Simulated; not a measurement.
# MoS2 (P6_3/mmc): phonons against volume, part 2 of 5

Which modes of MoS2 drive its thermal expansion?

DFT PBEsol, scalar-relativistic, plane waves, PAW; PAW set soft_1.

So far. Step 2 (Probe on a coarse mesh): The start is under -3.0 GPa at this level and looks like an insulator or semiconductor on this mesh. Step 4 (Tight relaxation): The residual pressure is 8.4e-4 GPa, small enough for phonons.

The database entry behind the starting cell differs from later determinations by our own check (about 0.3 % long), so it need not match the best structure at ambient conditions.

## Step 5: Phonons, V/V0 1

Phonons at this volume give one point of F(V, T); meshes stay fixed along the series.

input.yaml

```yaml
crystal:
  lattice:
    - [3.1415190798, 0.0, 0.0]
    - [-1.5707595399, 2.7206353295, 0.0]
    - [0.0, 0.0, 12.5791170168]
  atoms:
    - { symbol: Mo, position: [0.3333333333, 0.6666666667, 0.25] }
    - { symbol: Mo, position: [0.6666666667, 0.3333333333, 0.75] }
    - { symbol: S, position: [0.3333333333, 0.6666666667, 0.6260580064] }
    - { symbol: S, position: [0.6666666667, 0.3333333333, 0.1260580064] }
    - { symbol: S, position: [0.3333333333, 0.6666666667, 0.8739419936] }
    - { symbol: S, position: [0.6666666667, 0.3333333333, 0.3739419936] }
kpoints:
  mp_grid: { grid: [12, 12, 4] }
hamiltonian:
  xc: pbesol
  pseudopotentials: { kind: paw, paw: { folder: soft_1 }, xc_functional: pbe }
scf:
  occupations: { method: fixed }
  lower_state_search: "off"
output:
  eigenvalues: true
phonons:
  method: dfpt
  dielectric: true
  rigid_motions: translations
  qmesh: [3, 3, 1]
  temperatures: { t_max: 1000, t_step: 50 }
  qpath:
    path:
      - [[0.0, 0.0, 0.0], [0.5, 0.0, 0.0], [0.33333333, 0.33333333, 0.0], [0.0, 0.0, 0.0], [0.0, 0.0, 0.5], [0.5, 0.0, 0.5], [0.33333333, 0.33333333, 0.5], [0.0, 0.0, 0.5]]
      - [[0.5, 0.0, 0.5], [0.5, 0.0, 0.0]]
      - [[0.33333333, 0.33333333, 0.0], [0.33333333, 0.33333333, 0.5]]
    npoints: 10
```

The run is started by

```
$ dft run input.yaml --threads 18 --pin off --max-ram 92160MiB --backend cuda --events-out ev --progress --plain --runs-dir out
```

Numbers of over 12 decimals in the logs are rounded to 6 here.

The program printed:

```text
Warning: phonons: the dynamical matrix that this run interpolates holds no multipole term above the dipole-dipole one, and a site of this crystal is no centre of inversion, so its interpolated transverse optical and acoustic branches and sound speeds can stay off near Gamma, and the density of states and the thermodynamics with them. What a run solves at a wave vector of phonons.qpoints, Gamma apart, where the deck admits one, is free of this, and under fd what a larger phonons.supercell samples
[...]
Crystal: 6 atoms, lattice volume = 107.513 Å³
Basis set: ecut = 420 eV, 2059 PW (Γ), exchange–correlation on 48×48×180 points (8 copies of the dense FFT grid, shifted against one another)
Bands: 32, of which v1, the nominal top of the filled ones, is band 26 counted from 1 (25 counted from 0)
Symmetry: 24 space group operations
k-points: 164 of 576 (irreducible under 2 space group operations, time reversal used)
[...]
SCF iter   1: F=—  HF=-13342.051024 eV  |F-HF|=—  |Δ(HF+E_count)|=         —  Δρ=5.97e-2  dr2=4.88e0  ethr=3.10e-3  ⟨swp⟩=5.5  Hψ=23855  notcnv=0  defer=408
[...]
SCF iter   2: F=—  HF=-13340.822861 eV  |F-HF|=—  |Δ(HF+E_count)|=    1.23e0  Δρ=2.64e-2  dr2=1.77e0  ethr=3.10e-3  ⟨swp⟩=3.3  Hψ=12113  notcnv=0  defer=396
[...]
SCF iter  11: F=-13340.405138 eV  HF=-13340.405138 eV  |F-HF|=3.64e-12  |Δ(HF+E_count)|=  9.09e-11  Δρ=7.19e-8  dr2=7.40e-12  ethr=1.00e-12  ⟨swp⟩=14.5  Hψ=37642  notcnv=0
SCF 1 converged in 11 iterations: F = -13340.405138 eV  dr2 = 7.40e-12
[...]
NSCF: frozen V_eff on 57 k-points, pencils in batches of 32, up to order 128
[...]
NSCF: frozen V_eff on 57 k-points
[...]
DFPT response loops at q = (0, 0, 0) (fractional): preconditioner auto → Resta (q_TF=auto, 2.417 Å⁻¹)  ε∞=7.8 (no band partly filled); β = 1.00, the filter's whole step (`scf.mixing.beta` (0.50) is not read by the response loops at its default; to damp them type it under 1.00, their step now; it binds the ground state too); Anderson in place of MSR1; while a model of the screening serves, it and β = 1 on shorter waves in the place of filter and β
[...]
DFPT response loops at Γ: preconditioner auto → Resta (q_TF=auto, 2.417 Å⁻¹)  ε∞=7.8 (no band partly filled); β = 1.00, the filter's whole step (`scf.mixing.beta` (0.50) is not read by the response loops at its default; to damp them type it under 1.00, their step now; it binds the ground state too); Broyden in place of MSR1
[...]
SCF 1 converged in 4 iterations: F = -13340.352736 eV  dr2 = 3.06e-8
[...]
SCF converged after 11 iterations
[...]
0.000000     0.202076    -0.000000
        0.000000    -0.000000     0.041745
  softest optical mode at Γ: 25.22 cm⁻¹; the repairs (sum rule, projections) moved no ω² at Γ by more than (0.45 cm⁻¹)²
  Born effective charges Z* (e; rows j = field, columns β = displacement):
    site 0:
        -1.12070   -0.00000   -0.00000
        -0.00000   -1.12070   -0.00000
        -0.00000    0.00000   -0.61941
    site 1:
        -1.12070    0.00000   -0.00000
        -0.00000   -1.12070   -0.00000
        -0.00000    0.00000   -0.61941
    site 2:
         0.56035    0.00000   -0.00000
         0.00000    0.56035    0.00000
        -0.00000   -0.00000    0.30970
    site 3:
         0.56035    0.00000   -0.00000
         0.00000    0.56035   -0.00000
        -0.00000    0.00000    0.30970
    site 4:
         0.56035    0.00000    0.00000
         0.00000    0.56035   -0.00000
         0.00000    0.00000    0.30970
    site 5:
         0.56035    0.00000    0.00000
         0.00000    0.56035    0.00000
        -0.00000   -0.00000    0.30970
  Z* charge neutrality: 6.290e-3 e pre-enforcement
  solved inside a basis spanned on kpoints, on 12×12×4 k-points, its susceptibility summed on 16×16×4: ε∞ is read to err by 6.8e-2, Z* by 1.6e-2 e (field_mesh: kpoints solves on kpoints); Z* is corrected for what the basis lacks
  optical modes at Γ without the LO–TO term, one row a degenerate level:
      ω (cm⁻¹)  modes    IR ((D/Å)²/amu)
         25.22      2             0.0000
         34.57      1             0.0000
        284.64      2             0.0000
        286.00      2             0.0000
        384.63      2             0.0000
        384.74      2             3.0156
        405.20      1             0.0000
        406.58      1             0.0000
        467.85      1             0.4606
        469.90      1             0.0000
  optical modes at Γ + LO–TO along q̂ = [1.0000, 0.0000, 0.0000]:
      ω (cm⁻¹)  modes    IR ((D/Å)²/amu)
         25.22      2             0.0000
         34.57      1             0.0000
        284.64      2             0.0000
        286.00      2             0.0000
        384.63      2             0.0000
        384.74      1             1.5078
        387.36      1             1.5078
        405.20      1             0.0000
        406.58      1             0.0000
        467.85      1             0.4606
[...]
optical modes at Γ + LO–TO along q̂ = [0.0000, 1.0000, 0.0000]:
      ω (cm⁻¹)  modes    IR ((D/Å)²/amu)
[...]
467.85      1             0.4606
        469.90      1             0.0000
  optical modes at Γ + LO–TO along q̂ = [0.0000, 0.0000, 1.0000]:
      ω (cm⁻¹)  modes    IR ((D/Å)²/amu)
         25.22      2             0.0000
         34.57      1             0.0000
        284.64      2             0.0000
        286.00      2             0.0000
        384.63      2             0.0000
        384.74      2             3.0156
        405.20      1             0.0000
        406.58      1             0.0000
        469.47      1             0.4606
        469.90      1             0.0000
--- Phonons (arbitrary-q DFPT): 3 irreducible q on the 3×3×1 mesh ---
  q = [0.0000, 0.0000, 0.0000] (star 1, of the zone-centre solve; hermiticity 1.78e-11, symmetrization 3.13e-13): -0.00 -0.00 0.00 25.22 25.22 34.57 284.64 284.64 286.00 286.00 384.63 384.63 384.74 384.74 405.20 406.58 467.85 469.90
  q = [0.0000, 0.3333, 0.0000] (star 6, 6 solved perturbations in 1638 linear systems a pass and spin channel, the states on 234 of 576 k-point pairs; hermiticity 1.19e-10, symmetrization 1.25e-14): 128.46 134.00 137.24 139.70 211.33 214.04 300.93 302.53 332.81 336.72 352.91 354.39 372.07 372.35 403.45 403.91 409.75 411.58
[...]
sum rule: each row above includes the acoustic sum rule's correction from the zone centre's row sums; it moved no ω² by more than (0.45 cm⁻¹)²
  mesh force constants: q→R imaginary residual 0.00e0; ASR residual 7.145e-5 → 0.000e0 eV/Å²; symmetrization residual 3.197e-14 eV/Å²
  interpolated dispersion: 94 rows × 18 modes
  density of states and harmonic sums: on the 24×24×5 q-mesh, interpolated from the force constants of a 3×3×1 supercell (with the dipole–dipole term)
  largest difference from the sums on the solved wave vectors: F 6.05e-2 eV, S 8.92e-5 and C_V 2.86e-5 eV/K
  zero-point energy: 0.327956 eV/cell   skipped modes (ω ≤ 0): 3   left out of the sums: 5.79e-5 of the cell's modes: C_V's classical limit lies that fraction below 3 k_B per atom; for a crystal, a wire or a layer, F and S can be off by more, and a phonons.interpolated_qmesh denser along its periods is the remedy for the sampling
```

It took 16 s on 1 × NVIDIA GB200 with 18 threads of Arm Neoverse V2, shared host; peak memory 4.4 GiB.

This step gave:

* lowest frequency on the path: 0 cm⁻¹
* zero-point energy: 0.3280 eV/cell
* point group: 6/mmm
* highest frequency: 469.9 cm⁻¹
* Debye temperature from the second moment: 581 K

LO-TO term included. The phonon branches at the labelled points (cm⁻¹):

```
    point  branch 1  branch 2  branch 3  branch 4  branch 15  branch 16  branch 17  branch 18
        Γ         0         0         0        25        405        407        468        470
  halfway        95        98       111       114        411        413        424        425
        M       160       162       166       173        390        390        407        408
  halfway       172       177       179       179        383        383        401        401
        K       182       182       186       186        381        382        395        395
  halfway       110       115       132       135        409        411        413        414
        Γ         0         0         0        25        405        407        468        470
  halfway        10        10        13        23        405        406        470        470
        A        18        18        18        18        406        406        470        470
  halfway        96        96       113       113        412        412        425        425
        L       161       161       170       170        390        390        407        407
  halfway       174       174       179       179        383        383        401        401
        H       181       181       187       187        382        382        395        395
  halfway       112       112       133       133        410        410        414        414
        A        18        18        18        18        406        406        470        470
jump to L       161       161       170       170        390        390        407        407
  halfway       160       162       167       172        390        390        407        408
        M       160       162       166       173        390        390        407        408
jump to K       182       182       186       186        381        382        395        395
  halfway       182       182       187       187        381        382        395        395
        H       181       181       187       187        382        382        395        395
```

Tetrahedra on 24 24 5, mean over bins of 5 cm⁻¹. Table of phonon density of states by wavenumber; read off at these points:

```
wavenumber (cm⁻¹)  phonon density of states (1/cm⁻¹/cell)
                2                                  2.0e-5
               18                                 0.00137
               32                                 0.00622
               52                                  0.0106
               68                                  0.0127
               82                                  0.0152
               98                                  0.0183
              118                                  0.0236
              132                                  0.0294
              148                                  0.0399
              162                                  0.0714
              182                                  0.0469
              198                                  0.0124
              212                                  0.0232
              228                                  0.0864
              248                                       0
              262                                       0
              278                                       0
              292                                  0.0493
              312                                  0.0668
              328                                  0.0632
              332                                   0.195
              342                                  0.0447
              352                                   0.125
              358                                  0.0389
              378                                   0.218
              392                                  0.0521
              408                                   0.192
              422                                  0.0135
              442                                  0.0106
              458                                 0.00918
              472                                  2.0e-5
```

Harmonic. Thermo, by row:

```
T (K)  F_vib (meV/atom)  S (J/mol-atom/K)  C_V (J/mol-atom/K)
    0             54.66                 0                   0
   50             54.48              1.13               2.431
  100              53.1             4.474               8.108
  150             49.67             8.836               13.51
  200             43.93             13.26               17.14
  250             35.98             17.35               19.43
  300             26.02             21.03               20.89
  350             14.25             24.33               21.85
  400              0.87             27.29               22.52
  450            -13.98             29.97                  23
  500            -30.16             32.41               23.35
  550            -47.54             34.65               23.61
  600            -66.04             36.72               23.82
  650            -85.57             38.63               23.98
  700            -106.1             40.41               24.11
  750            -127.4             42.08               24.21
  800            -149.7             43.64                24.3
  850            -172.7             45.12               24.37
  900            -196.4             46.51               24.43
  950            -220.8             47.84               24.48
 1000              -246             49.09               24.53
```

The modes has structure finer than the step of the table below, so its rows give means over 20 cm⁻¹, whole bins alone (the curve runs from -10 to 494 cm⁻¹). Peaks (cm⁻¹: height): Mo 173.8: 0.0432, 227.7: 0.0445, 376.7: 0.0741, 408.4: 0.0385; S 161.2: 0.0280, 227.7: 0.0243, 332.3: 0.138, 351.4: 0.0965, 376.7: 0.104, 408.4: 0.124.

Phonopy on the run's constants, 21x21x5 mesh, Gaussian sigma 3.6 cm⁻¹. Table of modes by wavenumber; means over each step; values in 1/cm⁻¹/cell:

```
wavenumber (cm⁻¹)       Mo        S
                0   1.1e-4   7.3e-5
               20  0.00145   9.8e-4
               40  0.00535  0.00371
               60  0.00648  0.00466
               80  0.00842  0.00615
              100   0.0109  0.00801
              120   0.0137   0.0101
              140   0.0204   0.0146
              160   0.0359   0.0242
              180   0.0336   0.0177
              200   0.0104  0.00491
              220   0.0284   0.0149
              240  0.00947  0.00520
              260        0   2.7e-7
              280   1.4e-5   0.0121
              300   2.8e-4   0.0591
              320   7.7e-4   0.0724
              340  0.00138   0.0935
              360   0.0110   0.0543
              380   0.0531   0.0772
              400   0.0286   0.0720
              420   0.0124   0.0328
              440  0.00443  0.00648
              460  0.00321  0.00479
              480   2.1e-4   3.2e-4
```

Born charge (rows field, columns displacement) (e), principal values of the symmetric part by kind of site:

```
atom  atoms with these values    low  middle   high   mean
 Mo1                        2  -1.12   -1.12  -0.62  -0.95
  S3                        4   0.31    0.56   0.56   0.48
```

In full for Mo1:

```
-1.12  0.00  0.00
 0.00 -1.12  0.00
 0.00  0.00 -0.62
```

ε∞:

```
14.79  0.00  0.00
 0.00 14.79  0.00
 0.00  0.00  6.02
```

No LO-TO term. The modes at Γ (shares of kinetic energy by element, %):

```
mode  frequency (cm⁻¹)  symmetry  Mo %  S %
   1               0.0         -    60   40
   2               0.0         -    60   40
   3               0.0         -    60   40
   4              25.2       E2g    60   40
   5              25.2       E2g    60   40
   6              34.6       B1g    60   40
   7             284.6         -     0  100
   8             284.6         -     0  100
   9             286.0         -     0  100
  10             286.0         -     0  100
  11             384.6         -    40   60
  12             384.6         -    40   60
  13             384.7         -    40   60
  14             384.7         -    40   60
  15             405.2         -     0  100
  16             406.6         -     0  100
  17             467.9       A2u    40   60
  18             469.9       B1g    40   60
```

Displacements in mode 4 (25.2 cm⁻¹), the largest set to 1:
```
Mo1 -0.07  1.00  0.00
Mo2  0.07 -1.00  0.00
S3   0.07 -1.00  0.00
S4  -0.07  1.00  0.00
S5   0.07 -1.00  0.00
S6  -0.07  1.00  0.00
```

Displacements in mode 9 (286.0 cm⁻¹), the largest set to 1:
```
Mo1  0.00  0.00  0.00
Mo2  0.00  0.00  0.00
S3   0.74 -1.00  0.00
S4   0.74 -1.00  0.00
S5  -0.74  1.00  0.00
S6  -0.74  1.00  0.00
```

No mode is imaginary beyond numerical noise at the solved wavevectors.

## Step 6: Relaxing at fixed volume, V/V0 1.015

Each volume of the series is relaxed in shape and positions, since modes respond to internal strain as well.

The cell differs from the one that the last finished run ended in (a 3.142 → 3.157 Å, b 3.142 → 3.157 Å, c 12.579 → 12.642 Å).

input.yaml, the sections that differ from step 5:

```yaml
crystal:
  lattice:
    - [3.1571487852, 0.0, 0.0]
    - [-1.5785743926, 2.7341710515, 0.0]
    - [0.0, 0.0, 12.6417007187]
  atoms:
    - { symbol: Mo, position: [0.3333333333, 0.6666666667, 0.25] }
    - { symbol: Mo, position: [0.6666666667, 0.3333333333, 0.75] }
    - { symbol: S, position: [0.3333333333, 0.6666666667, 0.6260580064] }
    - { symbol: S, position: [0.6666666667, 0.3333333333, 0.1260580064] }
    - { symbol: S, position: [0.3333333333, 0.6666666667, 0.8739419936] }
    - { symbol: S, position: [0.6666666667, 0.3333333333, 0.3739419936] }
output:
  forces: true
  stress: true
  eigenvalues: true
relax:
  adjacent_minimum: "off"
  f_tol: 0.001
  max_steps: 60
  cell: { stress_tol: 0.01, fix: [volume] }
# kpoints, hamiltonian, scf: as in step 5
# phonons: removed
```

The program printed:

```text
[...]
Crystal: 6 atoms, lattice volume = 109.125 Å³
Basis set: ecut = 420 eV, 2095 PW (Γ), exchange–correlation on 48×48×180 points (8 copies of the dense FFT grid, shifted against one another)
Bands: 32, of which v1, the nominal top of the filled ones, is band 26 counted from 1 (25 counted from 0)
Symmetry: 24 space group operations
[...]
cell:  # Å, volume = 109.1255 Å³
    - [3.143630, 0.0, 0.0]
    - [-1.571815, 2.722463, 0.0]
    - [0.0, 0.0, 12.750666]
  atoms:
    - { symbol: Mo, position: [0.333333, 0.666667, 0.25] }
    - { symbol: Mo, position: [0.666667, 0.333333, 0.750000] }
    - { symbol: S, position: [0.333333, 0.666667, 0.627752] }
    - { symbol: S, position: [0.666667, 0.333333, 0.127752] }
    - { symbol: S, position: [0.333333, 0.666667, 0.872248] }
    - { symbol: S, position: [0.666667, 0.333333, 0.372248] }
[key lines of the parts left out:]
SCF converged after 6 iterations
Free energy (F): -13340.403903 eV
Fermi energy:    10.361548 eV
P = ⅓ Tr σ = -0.2357 GPa (-2.357 kbar)
```

Wall time 4.6 s (1 × NVIDIA GB200 with 18 threads); peak memory 1.1 GiB.

The steps of the relaxation:

```
step  energy less that of the first step (eV)  largest force component (eV/Å)  pressure (GPa)  volume (Å³)
   1                                   0.0000                          0.2462           -2.21       109.13
   2                                  -0.0096                          0.0603            0.17       109.13
   3                                  -0.0100                          0.0087           -0.25       109.13
   4                                  -0.0100                          0.0014           -0.25       109.13
   5                                  -0.0100                          0.0000           -0.24       109.13
  6*                                  -0.0100                          0.0000           -0.24       109.13
```

Relaxation steps marked * repeat the geometry before them on a plane-wave basis chosen anew for their cell, so energy and pressure can jump there.

Forces are held to the 24 operations that the run works with; a distortion that breaks them can't arise in this run.

```
conventional cell, symmetrised  before   after  change
                         a (Å)   3.157   3.144  -0.4 %
                         b (Å)   3.157   3.144  -0.4 %
                         c (Å)  12.642  12.751  +0.9 %
              volume (Å³/atom)   18.19   18.19  +0.0 %
```

The atoms that moved most (Å, as changes of fractional coordinates times the final cell):

```
atom     dx     dy      dz  length
  S5  0.000  0.000  -0.022   0.022
  S4  0.000  0.000   0.022   0.022
  S6  0.000  0.000  -0.022   0.022
  S3  0.000  0.000   0.022   0.022
```

Final coordinates:

```cif
data_structure
_symmetry_space_group_name_H-M 'P 1'
_symmetry_Int_Tables_number 1
_cell_length_a 3.1436
_cell_length_b 3.1436
_cell_length_c 12.7507
_cell_angle_alpha 90.000
_cell_angle_beta 90.000
_cell_angle_gamma 120.000
_cell_volume 109.13
loop_
_atom_site_label
_atom_site_type_symbol
_atom_site_fract_x
_atom_site_fract_y
_atom_site_fract_z
_atom_site_occupancy
Mo1 Mo 0.33333 0.66667 0.25000 1
Mo2 Mo 0.66667 0.33333 0.75000 1
S3 S 0.33333 0.66667 0.62775 1
S4 S 0.66667 0.33333 0.12775 1
S5 S 0.33333 0.66667 0.87225 1
S6 S 0.66667 0.33333 0.37225 1
```

(Continued in part 3 of 5.)

[Logs are printed without paths, hosts, clocks, repeated set-up lines and the standing remarks that a program may print on its own settings, such as how far it seeks lower states.]

[Hosts, paths, dates, database ids (printed as entryN), source tags and the programs' standing remarks are cut or masked in the printed files.]

[A step with changed settings may run another functional than the one named; its input shows which.]

[Pressures of single members of a volume series are the stress at the run's cutoff; with an incomplete basis they can lie off −dE/dV of the same runs, and they are not shown converged.]
